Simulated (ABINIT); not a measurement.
# SnS2 (Berndtite-2T): G0W0 with ABINIT, start to end

Wanted: ground state, empty states, screening and self-energy for SnS2 (Berndtite-2T).

Method: PBEsol and many-body steps on it, plane waves, in ABINIT 10.8.3.

The database entry behind the starting cell differs from later determinations by our own check (c about 0.5 % short), so it need not match the best structure at ambient conditions.

### 1. Set-up

The structure is trigonal, space group P-3m1 (No. 164). The conventional cell has a = 3.639 Å, b = 3.639 Å, c = 5.868 Å, α = 90.00°, β = 90.00°, γ = 120.00°. Nearest to Sn lie 6 S at 2.56 Å. Nearest to S lie 3 Sn at 2.56 Å. Farther neighbours and most contacts between anions are not listed.

As a file:

```cif
data_structure
_symmetry_space_group_name_H-M 'P 1'
_symmetry_Int_Tables_number 1
_cell_length_a 3.6390
_cell_length_b 3.6390
_cell_length_c 5.8680
_cell_angle_alpha 90.000
_cell_angle_beta 90.000
_cell_angle_gamma 120.000
_cell_volume 67.30
loop_
_atom_site_label
_atom_site_type_symbol
_atom_site_fract_x
_atom_site_fract_y
_atom_site_fract_z
_atom_site_occupancy
Sn1 Sn 0.00000 0.00000 0.00000 1
S2 S 0.33333 0.66667 0.25000 1
S3 S 0.66667 0.33333 0.75000 1
```

The cell and positions come from the Crystallography Open Database and are kept as given unless a step says otherwise.

### 2. Ground state

This step: ABINIT 10.8.3; DFT, PBEsol, plane waves, norm-conserving pseudopotentials.

The ground-state density comes first.

Input file run.abi:

```
acell 3*1.0 Angstrom
rprim 
  3.639000000016 -0.000000000004 0.000000000000
  -1.819500000005 3.151466444388 0.000000000000
  0.000000000000 0.000000000000 5.868000000000
ntypat 2
znucl 50 16
natom 3
typat 1 2 2
xred 
  0.000000000000 0.000000000000 0.000000000000
  0.333333333333 0.666666666667 0.250000000000
  0.666666666667 0.333333333333 0.750000000000
pp_dirpath "pseudos"
pseudos "Sn.upf, S.upf"
ecut 38
ngkpt 6 6 4
nshiftk 1
shiftk 0 0 0
kptopt 1
chksymbreak 0
nband 22
occopt 1
tolvrs 1e-10
nstep 60
prtwf 0
optforces 0
optstress 0
indata_prefix "in"
outdata_prefix "out"
tmpdata_prefix "tmp"
```

Run with:

```
$ OMP_NUM_THREADS=1 mpirun -n 4 abinit run.abi > log
```

Numbers of over 12 decimals in the logs are rounded to 6 here.

Output:

```text
.Version 10.8.3 of ABINIT. v10.8.2 released Aug 2026.

 Symmetries : space group P-3 m 1 (#164); Bravais hP (primitive hexag.)
================================================================================
 Values of the parameters that define the memory need of the present run
     intxc =       0    ionmov =       0      iscf =       7    lmnmax =       6
     lnmax =       6     mgfft =      64  mpssoang =       3    mqgrid =    3078
     natom =       3  nloc_mem =       1    nspden =       1   nspinor =       1
    nsppol =       1      nsym =      12    n1xccc =    2501    ntypat =       2
    occopt =       1   xclevel =       2
-    mband =          22        mffmem =           1         mkmem =           6
       mpw =        5137          nfft =      102400          nkpt =          24
================================================================================
  Rough estimation (10% accuracy) of disk space for files :
================================================================================

--------------------------------------------------------------------------------
------------- Echo of variables that govern the present computation ------------
--------------------------------------------------------------------------------
 -outvars: echo values of preprocessed input variables --------
            acell      1.8897261259E+00  1.8897261259E+00  1.8897261259E+00 Bohr

      chksymbreak           0
             ecut      3.80000000E+01 Hartree
-          fftalg         312

              ixc     -116133
              kpt      0.00000000E+00  0.00000000E+00  0.00000000E+00
                       1.66666667E-01  0.00000000E+00  0.00000000E+00
                       3.33333333E-01  0.00000000E+00  0.00000000E+00
                       5.00000000E-01  0.00000000E+00  0.00000000E+00
                       1.66666667E-01  1.66666667E-01  0.00000000E+00
                       3.33333333E-01  1.66666667E-01  0.00000000E+00
                       3.33333333E-01  3.33333333E-01  0.00000000E+00
                       0.00000000E+00  0.00000000E+00  2.50000000E-01
                       1.66666667E-01  0.00000000E+00  2.50000000E-01
   [... 13 further rows ...]
                       3.33333333E-01  1.66666667E-01  5.00000000E-01
                       3.33333333E-01  3.33333333E-01  5.00000000E-01
         kptrlatt        6    0    0      0    6    0      0    0    4
          kptrlen      4.12602802E+01
P           mkmem           6
            natom           3
            nband          22
            ngfft          40      40      64
             nkpt          24
            nstep          60
             nsym          12
           ntypat           2
              occ      2.000000  2.000000  2.000000  2.000000  2.000000  2.000000
                       2.000000  2.000000  2.000000  2.000000  2.000000  2.000000
                       2.000000  2.000000  2.000000  2.000000  2.000000  0.000000
                       0.000000  0.000000  0.000000  0.000000
        optforces           0
        optstress           0
            prtwf           0
            rprim      3.6390000000E+00 -4.0000000000E-12  0.0000000000E+00
[...]
spgroup         164

           tolvrs      1.00000000E-10

             xred      0.0000000000E+00  0.0000000000E+00  0.0000000000E+00
[...]
znucl       50.00000   16.00000

================================================================================

 chkinp: Checking input parameters for consistency.

================================================================================
== DATASET  1 ==================================================================
-   mpi_nproc: 4, omp_nthreads: 1 (-1 if OMP is not activated)

--- !DatasetInfo
iteration_state: {dtset: 1, }
dimensions: {natom: 3, nkpt: 24, mband: 22, nsppol: 1, nspinor: 1, nspden: 1, mpw: 5137, }
cutoff_energies: {ecut:  38.0, pawecutdg:  -1.0, }
electrons: {nelect:   3.40000000E+01, charge:   0.00000000E+00, occopt:   1.00000000E+00, tsmear:   1.00000000E-02, }

 Real(R)+Recip(G) space primitive vectors, cartesian coordinates (Bohr,Bohr^-1):
 R(1)=  6.8767134  0.0000000  0.0000000  G(1)=  0.1454183  0.0839573  0.0000000
 R(2)= -3.4383567  5.9554085  0.0000000  G(2)=  0.0000000  0.1679146  0.0000000
 R(3)=  0.0000000  0.0000000 11.0889129  G(3)=  0.0000000  0.0000000  0.0901802
 Unit cell volume ucvol=  4.5413131E+02 bohr^3
 Angles (23,13,12)=  9.00000000E+01  9.00000000E+01  1.20000000E+02 degrees

 getcut: wavevector=  0.0000  0.0000  0.0000  ngfft=  40  40  64
         ecut(hartree)=     38.000   => boxcut(ratio)=   2.07986

--- Pseudopotential description ------------------------------------------------
- Sn Generated using ONCVPSP code by D. R. Hamann
- 50.00000  22.00000  180301                  znucl, zion, pspdat
12 -116133 2 -1 1628                          pspcod,pspxc,lmax,lloc,mmax
     nproj     2     2     2
  pspatm : epsatm=   27.40034533
         --- l  ekb(1:nproj) -->
[...]
pspatm: atomic psp has been read  and splines computed

- S Generated using ONCVPSP code by D. R. Hamann
- 16.00000   6.00000  180301                  znucl, zion, pspdat
12 -116133 2 -1 1146                          pspcod,pspxc,lmax,lloc,mmax
     nproj     2     2     2
  pspatm : epsatm=    8.71840686
         --- l  ekb(1:nproj) -->
[...]
pspatm: atomic psp has been read  and splines computed

   1.52446341E+03                                ecore*ucvol(ha*bohr**3)
--------------------------------------------------------------------------------

_setup2: Arith. and geom. avg. npw (full set) are    5081.979    5081.955

================================================================================

--- !BeginCycle
iteration_state: {dtset: 1, }
solver: {iscf: 7, nstep: 60, nline: 4, wfoptalg: 0, }
tolerances: {tolvrs: 1.00E-10, }

     iter   Etot(hartree)      deltaE(h)  residm     vres2
 ETOT  1  -242.99300427346    -2.430E+02 2.966E-01 2.965E+02
 ETOT  2  -243.49229546556    -4.993E-01 3.175E-02 6.760E+01
 ETOT  3  -243.49943775646    -7.142E-03 1.939E-03 7.872E-01
 ETOT  4  -243.49949274964    -5.499E-05 7.988E-03 4.063E-02
 ETOT  5  -243.49949490151    -2.152E-06 3.737E-03 1.373E-02
 ETOT  6  -243.49949764127    -2.740E-06 8.506E-04 2.211E-03
 ETOT  7  -243.49949776705    -1.258E-07 9.060E-04 3.330E-05
 ETOT  8  -243.49949776842    -1.368E-09 1.230E-04 1.542E-05
 ETOT  9  -243.49949776938    -9.533E-10 1.560E-04 5.677E-08
 ETOT 10  -243.49949776938    -6.054E-12 5.612E-05 2.029E-09
 ETOT 11  -243.49949776938     2.501E-12 2.887E-05 6.142E-11

 At SCF step   11       vres2   =  6.14E-11 < tolvrs=  1.00E-10 =>converged.

--- !ResultsGS
iteration_state: {dtset: 1, }
comment   : Summary of ground state results
lattice_vectors:
- [  6.8767134,  -0.0000000,   0.0000000, ]
- [ -3.4383567,   5.9554085,   0.0000000, ]
- [  0.0000000,   0.0000000,  11.0889129, ]
lattice_lengths: [   6.87671,    6.87671,   11.08891, ]
lattice_angles: [ 90.000,  90.000, 120.000, ] # degrees, (23, 13, 12)
lattice_volume:   4.5413131E+02
convergence: {deltae:  2.501E-12, res2:  6.142E-11, residm:  2.887E-05, diffor:  0.000E+00, }
etotal    :  -2.43499498E+02
entropy   :   0.00000000E+00
fermie    :   1.77283195E-01
cartesian_stress_tensor: null
pressure_GPa: null
xred      :
- [  0.0000E+00,   0.0000E+00,   0.0000E+00, Sn]
- [  3.3333E-01,   6.6667E-01,   2.5000E-01,  S]
- [  6.6667E-01,   3.3333E-01,   7.5000E-01,  S]
cartesian_forces: null
force_length_stats: {min: null, max: null, mean: null, }

 Integrated electronic density in atomic spheres:
 ------------------------------------------------
 Atom  Sphere_radius  Integrated_density
[...]
2        2.00000          3.85842243
    3        2.00000          3.85842243
================================================================================

 ----iterations are completed or convergence reached----

 Mean square residual over all n,k,spin=   15.553E-08; max=  28.870E-06
 reduced coordinates (array xred) for    3 atoms
       0.000000000000      0.000000000000      0.000000000000
       0.333333333333      0.666666666667      0.250000000000
       0.666666666667      0.333333333333      0.750000000000
 rms dE/dt=  0.0000E+00; max dE/dt=  0.0000E+00; dE/dt below (all hartree)
    1       0.000000000000      0.000000000000      0.000000000000
    2       0.000000000000      0.000000000000      0.000000000000
    3       0.000000000000      0.000000000000      0.000000000000

 cartesian coordinates (angstrom) at end:
    1      0.000000     0.000000     0.000000
    2      2e-12     2.100978     1.467000
    3      1.819500     1.050489     4.401000
 length scales=  1.889726125908  1.889726125908  1.889726125908 bohr
              =  1.000000000000  1.000000000000  1.000000000000 angstroms
 prteigrs : about to open file out_EIG
 Fermi (or HOMO) energy (hartree) =   0.17728   Average Vxc (hartree)=  -0.37040
 Eigenvalues (hartree) for nkpt=  24  k points:
 kpt#   1, nband= 22, wtk=  0.00694, kpt=  0.0000  0.0000  0.0000 (reduced coord)
  -4.55578   -2.93223   -2.93223   -2.93204   -0.59191   -0.59191   -0.59014   -0.58910
  -0.58910   -0.33419   -0.25602   -0.03360    0.15271    0.15271    0.16299    0.16299
   0.17728    0.24561    0.30618    0.37350    0.37350    0.50022
 prteigrs : prtvol=0 or 1, do not print more k-points.

--- !EnergyTerms
iteration_state     : {dtset: 1, }
comment             : Components of total free energy in Hartree
kinetic             :  8.48273036486238E+01
hartree             :  1.00311206924564E+02
xc                  : -3.31496082023189E+01
Ewald energy        : -1.11605022302957E+02
psp_core            :  3.35687797161655E+00
local_psp           : -2.83960461503377E+02
non_local_psp       : -3.27979430553046E+00
total_energy        : -2.43499497769379E+02
total_energy_eV     : -6.62595888450495E+03
band_energy         : -3.27282944300811E+01

== END DATASET(S) ==============================================================
================================================================================

 -outvars: echo values of variables after computation  --------
           etotal     -2.4349949777E+02
            nband          22
             nkpt          24
          spgroup         164
 [... the other variables as echoed above ...]

 Calculation completed.
```

Run time: 28 s. Hardware: 4 MPI ranks of Arm Neoverse V1, shared host; peak memory 0.36 GiB.

Numbers from this step:

| Property | Result |
| --- | --- |
| total energy | -6625.9589 eV |
| gap | 1.366 eV |
| k of the valence top | 0, 0, 0 |
| k of the conduction bottom | 0.5, 0, 0.25 |
| least direct gap | 1.859 eV |

The gap is indirect, with the least direct gap 0.49 eV higher.

(Continued in part 2 of 3.)

[Paths, hosts, dates, memory and timing lines, banners, echoed tables and standing remarks are left out of the program output.]

[Logs are printed without paths, hosts, clocks, repeated set-up lines and the standing remarks that a program may print on its own settings, such as how far it seeks lower states.]

[Runs of the session that timed out or met a known fault of the program may be left out.]

[Hosts, paths, dates, database ids (printed as entryN), source tags and the programs' standing remarks are cut or masked in the printed files.]

[G0W0 gaps are taken among the corrected bands and points alone; a level outside them can change the order at an edge.]

[Where the unnamed code stands beside ABINIT at settings called matched, ABINIT's density can come from a denser mesh and the files from another edition; pairs whose starting gaps differed by over 0.03 eV were left out, so agreement reads better than it is.]
